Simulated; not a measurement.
# Direct or indirect: WO2 sheet (P-6m2)

```xyz
3
Lattice="2.8341 0.0000 0.0000 -1.4171 2.4544 0.0000 0.0000 0.0000 17.4700" Properties=species:S:1:pos:R:3 pbc="T T T"
W     0.0000    0.0000    8.7350
O     0.0000    1.6363    7.4992
O     0.0000    1.6363    9.9708
```

Method: PBE, independent particles, without spin-orbit coupling, line width 0.15 eV (Gaussian). The band structure gives a fundamental gap of 1.37 eV. The spectrum of vertical transitions near the edge:

```csv
E (eV),"absorbance (%), E ∥ xy"
0.90,0.00
1.02,0.00
1.14,0.00
1.26,0.00
1.38,0.00
1.50,0.00
1.62,0.02
1.74,0.32
1.86,1.71
1.98,3.70
2.10,4.54
2.22,4.45
2.34,4.26
2.46,4.12
2.58,4.00
2.70,3.95
2.82,4.33
2.94,5.90
3.06,7.85
3.18,8.65
```

(1) Is the gap direct or indirect, and about where do vertical transitions set in?

## Answers

(1) Indirect, by the band path, whose least direct gap is 1.90 eV. The curves fit this: they stay near zero above 1.37 eV and rise only from about 1.9 eV, though a forbidden direct transition would look alike. Lines are broadened by 0.15 eV, which spreads the edge, and phonons, which would give weak absorption from the fundamental gap up, are left out.

Note: cells built here by substitution need not match a known phase.

Wall times of the underlying runs (PBE, WO2, 3 atoms, cutoff 420 eV), all on 4 threads of Intel Xeon Platinum 8488C (Sapphire Rapids), shared host:

| run | k-mesh | dense mesh | wall time |
| --- | --- | --- | --- |
| cell relaxation | 12×12×1 | – | 21 s |
| SCF and bands | 11×11×1 | – | 6.8 s |
| SCF and optical response | 11×11×1 | 21×21×1 | 24 s |

[Logs are printed without paths, hosts, clocks, repeated set-up lines and the standing remarks that a program may print on its own settings, such as how far it seeks lower states.]
